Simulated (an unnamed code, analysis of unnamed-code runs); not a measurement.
# Ge3N4 (P6_3/m), nudged elastic band: Mg_i hop between interstitial places (q = 0), part 3 of 4

Aim: the barrier of one jump in Ge3N4 (P6_3/m) at charge 0: Mg_i hop between interstitial places. The model is a cell of 56 host atoms with 1 Mg put in; Mg is the atom that moves.

unnamed code; plane-wave PAW DFT, PBEsol; nudged elastic band between two relaxed defect structures.

So far. Step 2 (Relaxation of the start point, charge 0): Among the atoms that came to bonding distance: N40–Ge29 2.00 Å (from 3.21). Step 3 (Relaxation of the end point, charge 0): Among the atoms that came to bonding distance: N39–Ge34 2.00 Å (from 3.21).

### Step 4. Nudged elastic band, charge 0

5 movable images are laid between the ends on a pair-potential path, which keeps atoms from colliding in the first guess. Each image feels the true force across the path and a spring force along it. The highest image is set to climb to the top of the path.

This step: plane-wave PAW DFT, PBEsol; nudged elastic band between two relaxed defect structures.

q0.neb/input.yaml

```yaml
crystal:
  lattice:
    - [8.05628999, -3.0e-08, 0.0]
    - [-4.02814497, 6.97695181, 0.0]
    - [0.0, 0.0, 12.33873077]
  atoms:
    - { symbol: Ge, position: [0.83125608, 0.23468943, 0.18688368] }
    - { symbol: Ge, position: [0.59251173, 0.82774186, 0.06156285] }
    - { symbol: Ge, position: [0.23776297, 0.40169299, 0.06246658] }
    - { symbol: Ge, position: [0.75898925, 0.58844827, 0.18692132] }
    - { symbol: Ge, position: [0.40555204, 0.16219957, 0.18689377] }
    - { symbol: Ge, position: [0.16442104, 0.75395846, 0.06157818] }
    - { symbol: "N", position: [0.66531887, 0.3286448, 0.18699835] }
    - { symbol: "N", position: [0.33170652, 0.66128406, 0.06115099] }
    - { symbol: "N", position: [0.66722726, 0.97052606, 0.18686029] }
    - { symbol: "N", position: [0.69363276, 0.66575617, 0.06169197] }
    - { symbol: "N", position: [0.97563929, 0.3021316, 0.06154294] }
    - { symbol: "N", position: [0.02176561, 0.68761929, 0.186856] }
    - { symbol: "N", position: [0.32818412, 0.01843041, 0.06173542] }
    - { symbol: "N", position: [0.30416597, 0.32400956, 0.1869003] }
    - { symbol: Ge, position: [0.83367799, 0.23661001, 0.43839451] }
    - { symbol: Ge, position: [0.59249885, 0.82774293, 0.31217094] }
    - { symbol: Ge, position: [0.23770732, 0.40161573, 0.31134394] }
    - { symbol: Ge, position: [0.75524342, 0.58842789, 0.43965406] }
    - { symbol: Ge, position: [0.40842735, 0.16192958, 0.43692144] }
    - { symbol: Ge, position: [0.16452587, 0.75396438, 0.31214838] }
    - { symbol: "N", position: [0.66781623, 0.32987022, 0.43761294] }
    - { symbol: "N", position: [0.33171276, 0.6611999, 0.31252241] }
    - { symbol: "N", position: [0.66469691, 0.97563361, 0.4355221] }
    - { symbol: "N", position: [0.69400671, 0.66607578, 0.31219271] }
    - { symbol: "N", position: [0.97553754, 0.30189339, 0.31228842] }
    - { symbol: "N", position: [0.02029277, 0.68657983, 0.43814476] }
    - { symbol: "N", position: [0.32809049, 0.01846324, 0.31204289] }
    - { symbol: "N", position: [0.3039886, 0.3214344, 0.43544] }
    - { symbol: Ge, position: [0.87351727, 0.35402603, 0.68686676] }
    - { symbol: Ge, position: [0.59247213, 0.8365581, 0.56252673] }
    - { symbol: Ge, position: [0.25330238, 0.41206297, 0.55942161] }
    - { symbol: Ge, position: [0.8309405, 0.72452046, 0.68715956] }
    - { symbol: Ge, position: [0.42634297, 0.17254462, 0.68687835] }
    - { symbol: Ge, position: [0.17072713, 0.75654188, 0.56002285] }
    - { symbol: "N", position: [0.66397247, 0.36616104, 0.68692527] }
    - { symbol: "N", position: [0.33505972, 0.66557638, 0.55978633] }
    - { symbol: "N", position: [0.67384912, 0.98172664, 0.68691203] }
    - { symbol: "N", position: [0.67496688, 0.65915966, 0.55941985] }
    - { symbol: "N", position: [0.98113156, 0.29364198, 0.56547844] }
    - { symbol: "N", position: [0.02165351, 0.64058572, 0.68680701] }
    - { symbol: "N", position: [0.32572406, 0.02030092, 0.5638454] }
    - { symbol: "N", position: [0.2781819, 0.29978829, 0.68687126] }
    - { symbol: Ge, position: [0.83386793, 0.23665762, 0.93534504] }
    - { symbol: Ge, position: [0.59222679, 0.83645779, 0.81123709] }
    - { symbol: Ge, position: [0.25389133, 0.41249818, 0.81436383] }
    - { symbol: Ge, position: [0.75490901, 0.58822335, 0.93418143] }
    - { symbol: Ge, position: [0.40843446, 0.16194657, 0.93688729] }
    - { symbol: Ge, position: [0.17051493, 0.75672109, 0.8136834] }
    - { symbol: "N", position: [0.66782528, 0.32973927, 0.93639767] }
    - { symbol: "N", position: [0.33483572, 0.66578749, 0.81408592] }
    - { symbol: "N", position: [0.66534544, 0.97558139, 0.93819194] }
    - { symbol: "N", position: [0.67303217, 0.65741724, 0.8143956] }
    - { symbol: "N", position: [0.98141098, 0.29388597, 0.80832247] }
    - { symbol: "N", position: [0.02005868, 0.68696336, 0.93554566] }
    - { symbol: "N", position: [0.32603023, 0.02041456, 0.80994734] }
    - { symbol: "N", position: [0.30373257, 0.32120407, 0.93835277] }
    - { symbol: Mg, position: [0.97788627, 0.08393458, 0.68732809] }
basis:
  ecutwfc: 420
  xc_grid: 2
hamiltonian:
  xc: pbesol
kpoints:
  mp_grid: { grid: [1, 1, 1], shift: [0.25, 0.25, 0.25] }
scf:
  occupations: { method: fixed }
  max_iter: 150
output:
  forces: true
neb:
  images: 5
  f_tol: 0.04
  climbing: true
  initial_path: idpp
  max_iterations: 45
  order_check: true
  final_atoms:
    - { symbol: Ge, position: [0.83297605, 0.23799661, 0.18707185] }
    - { symbol: Ge, position: [0.5918541, 0.82972883, 0.06178133] }
    - { symbol: Ge, position: [0.23842006, 0.40348355, 0.06177941] }
    - { symbol: Ge, position: [0.7596815, 0.59028284, 0.18621601] }
    - { symbol: Ge, position: [0.40493737, 0.16423916, 0.1871101] }
    - { symbol: Ge, position: [0.16619732, 0.75727455, 0.06179775] }
    - { symbol: "N", position: [0.66573679, 0.33071843, 0.18749392] }
    - { symbol: "N", position: [0.33209156, 0.66327702, 0.06175391] }
    - { symbol: "N", position: [0.66930744, 0.97350585, 0.18693393] }
    - { symbol: "N", position: [0.69322198, 0.66789982, 0.06178159] }
    - { symbol: "N", position: [0.97567205, 0.30435378, 0.06180711] }
    - { symbol: "N", position: [0.02180958, 0.68994232, 0.18714384] }
    - { symbol: "N", position: [0.3302644, 0.02142562, 0.06181995] }
    - { symbol: "N", position: [0.30367875, 0.32610618, 0.18701869] }
    - { symbol: Ge, position: [0.82684499, 0.23531973, 0.43496908] }
    - { symbol: Ge, position: [0.58900924, 0.83002519, 0.3117959] }
    - { symbol: Ge, position: [0.2423818, 0.40367956, 0.31451757] }
    - { symbol: Ge, position: [0.74380423, 0.57963075, 0.43431441] }
    - { symbol: Ge, position: [0.40515701, 0.15556875, 0.4374437] }
    - { symbol: Ge, position: [0.16367097, 0.75540636, 0.31330884] }
    - { symbol: "N", position: [0.66255439, 0.32630761, 0.4346] }
    - { symbol: "N", position: [0.32960452, 0.66220336, 0.31231969] }
    - { symbol: "N", position: [0.67147718, 0.971604, 0.43871944] }
    - { symbol: "N", position: [0.69353933, 0.67060859, 0.31033549] }
    - { symbol: "N", position: [0.97729543, 0.30511236, 0.31311097] }
    - { symbol: "N", position: [0.01613139, 0.69819671, 0.44033859] }
    - { symbol: "N", position: [0.33234668, 0.01641954, 0.31048079] }
    - { symbol: "N", position: [0.32370035, 0.33399937, 0.43430902] }
    - { symbol: Ge, position: [0.82674981, 0.23537386, 0.68863392] }
    - { symbol: Ge, position: [0.57111239, 0.81942012, 0.56178147] }
    - { symbol: Ge, position: [0.16634558, 0.26719623, 0.56168233] }
    - { symbol: Ge, position: [0.74403936, 0.57978931, 0.68924543] }
    - { symbol: Ge, position: [0.40507484, 0.15550248, 0.68617384] }
    - { symbol: Ge, position: [0.12395655, 0.63795769, 0.56180122] }
    - { symbol: "N", position: [0.66246093, 0.326379, 0.68899575] }
    - { symbol: "N", position: [0.33349382, 0.62586791, 0.56176726] }
    - { symbol: "N", position: [0.67167319, 0.9716286, 0.6848361] }
    - { symbol: "N", position: [0.71919666, 0.6921094, 0.56179492] }
    - { symbol: "N", position: [0.97581132, 0.35141488, 0.56183982] }
    - { symbol: "N", position: [0.01624268, 0.69831037, 0.68320807] }
    - { symbol: "N", position: [0.32386835, 0.01037829, 0.56178942] }
    - { symbol: "N", position: [0.32291462, 0.33320374, 0.68926263] }
    - { symbol: Ge, position: [0.83293671, 0.23797407, 0.93650842] }
    - { symbol: Ge, position: [0.58899501, 0.82999868, 0.81175188] }
    - { symbol: Ge, position: [0.24226295, 0.40355604, 0.80904586] }
    - { symbol: Ge, position: [0.75972224, 0.59031345, 0.93734253] }
    - { symbol: Ge, position: [0.40496244, 0.16421433, 0.936516] }
    - { symbol: Ge, position: [0.16374538, 0.75537486, 0.8102932] }
    - { symbol: "N", position: [0.66575675, 0.33075488, 0.93617932] }
    - { symbol: "N", position: [0.32959748, 0.66209935, 0.81113977] }
    - { symbol: "N", position: [0.669344, 0.97346798, 0.93663149] }
    - { symbol: "N", position: [0.69346584, 0.67052098, 0.81324003] }
    - { symbol: "N", position: [0.97719622, 0.30528561, 0.8105067] }
    - { symbol: "N", position: [0.0218891, 0.69006195, 0.93640183] }
    - { symbol: "N", position: [0.3327108, 0.01634237, 0.81314813] }
    - { symbol: "N", position: [0.30347669, 0.32590162, 0.93651076] }
    - { symbol: Mg, position: [1.0195759, -0.09218086, 0.56163574] }
```

The run is started by

```sh
dft run input.yaml --threads 4 --pin off --max-ram 14131MiB --backend cpu --events-out ev --progress --plain --runs-dir out
```

Numbers of over 12 decimals in the logs are rounded to 6 here.

The program printed:

```text
[...]
Warning: neb: disabling space-group detection — the band's intermediate images generally break the endpoint symmetry, so the full k-mesh is solved, and no spatial operation symmetrises the density, except that a semilocal band can use its path's symmetry [...]
[...]
parallel-image band execution: 4 concurrent image workers
NEB image 0
Crystal: 57 atoms, lattice volume = 693.540 Å³
Basis set: ecut = 420 eV, 13655 PW (Γ), exchange–correlation on 108×108×180 points (8 copies of the dense FFT grid, shifted against one another)
Bands: 310, of which v1, the nominal top of the filled ones, is band 253 counted from 1 (252 counted from 0)
Symmetry: 1 space group operations
k-points: 1
[...]
SCF iter   1: F=—  HF=-116114.641957 eV  |F-HF|=—  |Δ(HF+E_count)|=         —  Δρ=1.16e-2  dr2=1.06e0  ethr=1.77e-3  ⟨swp⟩=5.0  Hψ=945  notcnv=0  defer=53
[...]
SCF iter  10: F=-116114.305992 eV  HF=-116114.305992 eV  |F-HF|=5.30e-8  |Δ(HF+E_count)|=   2.26e-7  Δρ=2.07e-6  dr2=3.71e-8  ethr=1.98e-11  ⟨swp⟩=4.0  Hψ=910  notcnv=0
SCF 1 converged in 10 iterations: F = -116114.305992 eV  dr2 = 3.71e-8
[...]
NSCF: frozen V_eff on 1 k-points
NEB image 6
SCF iter   1: F=—  HF=-116114.641768 eV  |F-HF|=—  |Δ(HF+E_count)|=         —  Δρ=1.16e-2  dr2=1.06e0  ethr=1.77e-3  ⟨swp⟩=5.0  Hψ=945  notcnv=0  defer=53
[...]
SCF iter  10: F=-116114.306073 eV  HF=-116114.306073 eV  |F-HF|=5.31e-8  |Δ(HF+E_count)|=   2.27e-7  Δρ=2.08e-6  dr2=3.75e-8  ethr=1.98e-11  ⟨swp⟩=4.0  Hψ=910  notcnv=0
SCF 2 converged in 10 iterations: F = -116114.306073 eV  dr2 = 3.75e-8
[...]
NEB end point (image 0): max|allowed force component| = 1.827e-2 eV/Å (the criterion of neb.relax_end_points is 1.000e-2)
NEB end point (image 6): max|allowed force component| = 9.334e-3 eV/Å (the criterion of neb.relax_end_points is 1.000e-2)
NEB image 1
SCF iter   1: F=—  HF=-116113.899801 eV  |F-HF|=—  |Δ(HF+E_count)|=         —  Δρ=1.20e-2  dr2=1.35e0  ethr=1.77e-3  ⟨swp⟩=5.0  Hψ=946  notcnv=0  defer=52
[...]
SCF iter  10: F=-116113.482641 eV  HF=-116113.482641 eV  |F-HF|=7.91e-8  |Δ(HF+E_count)|=   1.96e-7  Δρ=2.47e-6  dr2=5.73e-8  ethr=1.98e-11  ⟨swp⟩=3.0  Hψ=1077  notcnv=0
SCF 3 converged in 10 iterations: F = -116113.482641 eV  dr2 = 5.73e-8
NEB image 2
SCF iter   1: F=—  HF=-116112.447343 eV  |F-HF|=—  |Δ(HF+E_count)|=         —  Δρ=1.34e-2  dr2=2.22e0  ethr=1.77e-3  ⟨swp⟩=5.0  Hψ=944  notcnv=0  defer=54
[...]
SCF iter  11: F=-116111.820576 eV  HF=-116111.820576 eV  |F-HF|=2.98e-8  |Δ(HF+E_count)|=   2.83e-7  Δρ=1.44e-6  dr2=2.22e-8  ethr=1.98e-11  ⟨swp⟩=4.0  Hψ=899  notcnv=0
SCF 4 converged in 11 iterations: F = -116111.820576 eV  dr2 = 2.22e-8
NEB image 3
SCF iter   1: F=—  HF=-116111.411932 eV  |F-HF|=—  |Δ(HF+E_count)|=         —  Δρ=1.26e-2  dr2=2.01e0  ethr=1.77e-3  ⟨swp⟩=4.0  Hψ=943  notcnv=0  defer=55
[...]
SCF iter  11: F=-116110.851793 eV  HF=-116110.851792 eV  |F-HF|=1.29e-7  |Δ(HF+E_count)|=   5.43e-7  Δρ=2.68e-6  dr2=8.11e-8  ethr=1.98e-11  ⟨swp⟩=3.0  Hψ=1250  notcnv=0
SCF 5 converged in 11 iterations: F = -116110.851793 eV  dr2 = 8.11e-8
NEB image 4
SCF iter   1: F=—  HF=-116112.430556 eV  |F-HF|=—  |Δ(HF+E_count)|=         —  Δρ=1.34e-2  dr2=2.25e0  ethr=1.77e-3  ⟨swp⟩=4.0  Hψ=944  notcnv=0  defer=54
[...]
SCF iter  11: F=-116111.797189 eV  HF=-116111.797189 eV  |F-HF|=2.99e-8  |Δ(HF+E_count)|=   3.02e-7  Δρ=1.65e-6  dr2=2.85e-8  ethr=1.98e-11  ⟨swp⟩=4.0  Hψ=899  notcnv=0
SCF 6 converged in 11 iterations: F = -116111.797189 eV  dr2 = 2.85e-8
NEB image 5
SCF iter   1: F=—  HF=-116113.909320 eV  |F-HF|=—  |Δ(HF+E_count)|=         —  Δρ=1.21e-2  dr2=1.38e0  ethr=1.77e-3  ⟨swp⟩=5.0  Hψ=946  notcnv=0  defer=52
[...]
SCF iter  10: F=-116113.484848 eV  HF=-116113.484848 eV  |F-HF|=7.37e-8  |Δ(HF+E_count)|=   1.42e-7  Δρ=2.59e-6  dr2=6.28e-8  ethr=1.98e-11  ⟨swp⟩=3.0  Hψ=1073  notcnv=0
SCF 7 converged in 10 iterations: F = -116113.484848 eV  dr2 = 6.28e-8
NEB iter   1: max|band force component| = 3.292e0 eV/Å  barrier→ = 3.4542 eV  barrier← = 3.4543 eV  Δτ_max = 0.1461 Å  (73 SCF iters)
[... from here on, the SCF cycles and remarks between the steps are left out ...]
NEB iter   2: max|band force component| = 1.786e0 eV/Å  barrier→ = 2.5802 eV  barrier← = 2.5803 eV  Δτ_max = 0.2000 Å  (46 SCF iters)
NEB iter   3: max|band force component| = 2.646e0 eV/Å  barrier→ = 2.1816 eV  barrier← = 2.1817 eV  Δτ_max = 0.1010 Å  (48 SCF iters)
NEB iter   4: max|band force component| = 5.375e-1 eV/Å  barrier→ = 1.7528 eV  barrier← = 1.7528 eV  Δτ_max = 0.0572 Å  (43 SCF iters)
NEB iter   5: max|band force component| = 3.661e-1 eV/Å  barrier→ = 1.6303 eV  barrier← = 1.6304 eV  CI = image 3  Δτ_max = 0.1900 Å  (41 SCF iters)
NEB iter   6: max|band force component| = 9.885e-1 eV/Å  barrier→ = 1.5496 eV  barrier← = 1.5497 eV  CI = image 3  Δτ_max = 0.0686 Å  (45 SCF iters)
NEB iter   7: max|band force component| = 4.587e-1 eV/Å  barrier→ = 1.4348 eV  barrier← = 1.4349 eV  CI = image 3  Δτ_max = 0.0966 Å  (41 SCF iters)
[...]
NEB iter  22: max|band force component| = 1.690e-1 eV/Å  barrier→ = 0.5298 eV  barrier← = 0.5299 eV  CI = image 3  Δτ_max = 0.0172 Å  (33 SCF iters)
NEB iter  23: max|band force component| = 5.792e-2 eV/Å  barrier→ = 0.5297 eV  barrier← = 0.5298 eV  CI = image 3  Δτ_max = 0.0119 Å  (30 SCF iters)
NEB iter  24: max|band force component| = 3.769e-2 eV/Å  barrier→ = 0.5297 eV  barrier← = 0.5297 eV  CI = image 3  Δτ_max = 0.0000 Å  (1363 SCF iters)
SCF converged after 4 iterations
Free energy (F): -116113.776335 eV
[...]
Internal energy: -116113.776335 eV  (E = F + TS)
E sigma→0 (E₀):  -116113.776335 eV
Fermi energy:    10.457025 eV
[...]
--- Forces (eV/Å), atoms counted from 1 ---
  atom   1  Ge    -0.00002441     0.00049203     0.00007120
  atom   2  Ge     0.00005462     0.00030814     0.00026860
  [... 27 atoms left out ...]
  atom  30  Ge     0.00265673    -0.00321629     0.00053737
  atom  31  Ge     0.00122992     0.00039122     0.00070572
  atom  32  Ge     0.00281657     0.00148194     0.00172919
  [... 1 atom left out ...]
  atom  34  Ge     0.00184109     0.00075679    -0.00119642
  [... 2 atoms left out ...]
  atom  37  N     -0.00036606     0.00153031     0.00049313
  atom  38  N     -0.00204366     0.00043934    -0.00121986
  atom  39  N      0.00099992    -0.00064035    -0.00010221
  [... 1 atom left out ...]
  atom  41  N      0.00064255    -0.00289149    -0.00070880
  atom  42  N     -0.00064128     0.00009133     0.00158963
  [... 14 atoms left out ...]
  atom  57  Mg    -0.00027631    -0.00086750    -0.00033819
  max |Σ_I F_I| component: 1.31e-4 eV/Å
--- Band table (eV) ---
[...]
this run last wrote the band of iteration 24 to <dir>
--- NEB band (7 images, 24 band iterations, 2325 SCF iterations) ---
  forward barrier  = 0.529657 eV
  backward barrier = 0.529738 eV
  climbing image's point = a first-order saddle point (lowest curvatures found: -2.24 and 0.91 eV/Å²)
  energies are F+E_penalty+E_count in eV, relative to image 0
  image     s (Å)  Δ vs image 0  max|band force component| (eV/Å)
      0    0.0000      0.000000                                 —
      1    1.0279      0.327867                          3.141e-3
      2    2.0557      0.271337                          8.543e-3
  *   3    3.0836      0.529657                          3.550e-3
      4    4.6441      0.055514                          3.769e-2
      5    6.2046      0.269648                          1.111e-2
      6    7.7650     -0.000081                                 —
  saddle-point geometry (image 3):
  cell:  # Å, volume = 693.5397 Å³
    - [8.05628999, -3.0e-8, 0.0]
    - [-4.02814497, 6.97695181, 0.0]
    - [0.0, 0.0, 12.33873077]
  atoms:
    - { symbol: Ge, position: [0.837090, 0.236338, 0.187368] }
    - { symbol: Ge, position: [0.593928, 0.827076, 0.062128] }
    - { symbol: Ge, position: [0.240980, 0.402075, 0.062141] }
    - { symbol: Ge, position: [0.764679, 0.589708, 0.187943] }
    - { symbol: Ge, position: [0.411406, 0.164787, 0.184625] }
    - { symbol: Ge, position: [0.168231, 0.755972, 0.062831] }
    - { symbol: N, position: [0.671621, 0.330450, 0.187161] }
    - { symbol: N, position: [0.333924, 0.661462, 0.064339] }
    - { symbol: N, position: [0.672239, 0.972493, 0.186500] }
    - { symbol: N, position: [0.694881, 0.665169, 0.063498] }
    - { symbol: N, position: [0.978463, 0.300877, 0.062365] }
    - { symbol: N, position: [0.027757, 0.693388, 0.189055] }
    - { symbol: N, position: [0.330968, 0.020424, 0.060107] }
    - { symbol: N, position: [0.308017, 0.324801, 0.187207] }
    - { symbol: Ge, position: [0.840655, 0.242191, 0.435558] }
    - { symbol: Ge, position: [0.597486, 0.829471, 0.311080] }
    - { symbol: Ge, position: [0.247153, 0.404553, 0.313205] }
    - { symbol: Ge, position: [0.760572, 0.599210, 0.439593] }
    - { symbol: Ge, position: [0.422792, 0.168774, 0.435003] }
    - { symbol: Ge, position: [0.171208, 0.759222, 0.314261] }
    - { symbol: N, position: [0.679477, 0.341090, 0.437278] }
    - { symbol: N, position: [0.337182, 0.664168, 0.316652] }
    - { symbol: N, position: [0.693033, 0.975682, 0.434306] }
    - { symbol: N, position: [0.688343, 0.660435, 0.311243] }
    - { symbol: N, position: [0.984681, 0.307372, 0.311739] }
    - { symbol: N, position: [0.022647, 0.699560, 0.436560] }
    - { symbol: N, position: [0.340495, 0.023954, 0.310887] }
    - { symbol: N, position: [0.308107, 0.322000, 0.441063] }
    - { symbol: Ge, position: [0.826717, 0.256326, 0.690523] }
    - { symbol: Ge, position: [0.550635, 0.862475, 0.559368] }
    - { symbol: Ge, position: [0.244312, 0.414503, 0.563539] }
    - { symbol: Ge, position: [0.729343, 0.568810, 0.687136] }
    - { symbol: Ge, position: [0.352998, 0.134366, 0.677503] }
    - { symbol: Ge, position: [0.148484, 0.773496, 0.568186] }
    - { symbol: N, position: [0.633916, 0.310943, 0.687979] }
    - { symbol: N, position: [0.309371, 0.662369, 0.562419] }
    - { symbol: N, position: [0.693731, 0.978126, 0.686172] }
    - { symbol: N, position: [0.705385, 0.693375, 0.563905] }
    - { symbol: N, position: [0.974423, 0.271010, 0.565240] }
    - { symbol: N, position: [-0.004572, 0.635400, 0.690729] }
    - { symbol: N, position: [0.397722, 0.009335, 0.552371] }
    - { symbol: N, position: [0.333143, 0.360258, 0.687961] }
    - { symbol: Ge, position: [0.832617, 0.234699, 0.938312] }
    - { symbol: Ge, position: [0.592922, 0.830109, 0.811768] }
    - { symbol: Ge, position: [0.240061, 0.408630, 0.813222] }
    - { symbol: Ge, position: [0.758113, 0.586706, 0.938036] }
    - { symbol: Ge, position: [0.404714, 0.160221, 0.932861] }
    - { symbol: Ge, position: [0.153593, 0.745441, 0.812170] }
    - { symbol: N, position: [0.665123, 0.327060, 0.936293] }
    - { symbol: N, position: [0.332005, 0.666714, 0.813572] }
    - { symbol: N, position: [0.667579, 0.971185, 0.937671] }
    - { symbol: N, position: [0.697611, 0.672136, 0.814148] }
    - { symbol: N, position: [0.975287, 0.295676, 0.813080] }
    - { symbol: N, position: [0.019336, 0.680485, 0.940085] }
    - { symbol: N, position: [0.317158, 0.010787, 0.810052] }
    - { symbol: N, position: [0.307488, 0.326843, 0.936170] }
    - { symbol: Mg, position: [0.939842, -0.019318, 0.601517] }
```

It took 56 min on 4 threads of Arm Neoverse V2, shared host; peak memory 4.8 GiB; 2.9 h of CPU time.

The column dr2 measures how far the density is from self-consistency, as an energy; F and HF (Harris–Foulkes) agree once it is small.

Images along the path:

```
image  path (Å)  energy (eV)     Mg57: x, y, z (Å)
    0     0.000       0.0000   7.540, 0.586, 8.481
    1     1.028       0.3279   7.744, 0.299, 8.037
    2     2.056       0.2713   7.719, 0.130, 7.774
    3     3.084       0.5297  7.649, -0.135, 7.422
    4     4.644       0.0555  7.821, -0.681, 8.362
    5     6.205       0.2696  8.023, -0.430, 7.859
    6     7.765      -0.0001  8.585, -0.643, 6.930
```

This step gave:

```yaml
free_energy: -116113.7763 eV
barrier_forward: 0.5297 eV
barrier_backward: 0.5297 eV
end_less_start: -8.11e-5 eV
hop_length: 2.238 Å
```

Track of the atom that was set to move:

```
image  x (Å)   y (Å)  z (Å)  nearest neighbour  distance (Å)
    0   7.54   0.586  8.481                  N         2.159
    1  7.744   0.299  8.037                  N         2.213
    2  7.719    0.13  7.774                  N         2.191
    3  7.649  -0.135  7.422                  N         2.184
    4  7.821  -0.681  8.362                  N         2.167
    5  8.023   -0.43  7.859                  N         2.175
    6  8.585  -0.643   6.93                  N          2.16
```

The band met its tolerance of 0.04 eV/Å after 24 iterations, with image 3 on top (the start counts as 0). Mg57, which moves farthest between the ends, has 4 N at 2.16 to 2.25 Å nearest at the start and 3 N at 2.18 to 2.26 Å at the top. The path has 3 maxima, and only the highest was climbed; it lies 0.26 eV above the dip at image 2. In at least one step between neighbouring images a covalent bond changes partner or an atom goes far. The images sample such a step coarsely, so the top may lie higher.

[end of part 3 of 4]

[Logs are printed without paths, hosts, clocks, repeated set-up lines and the standing remarks that a program may print on its own settings, such as how far it seeks lower states.]

[Hosts, paths, dates, database ids (printed as entryN), source tags and the programs' standing remarks are cut or masked in the printed files.]
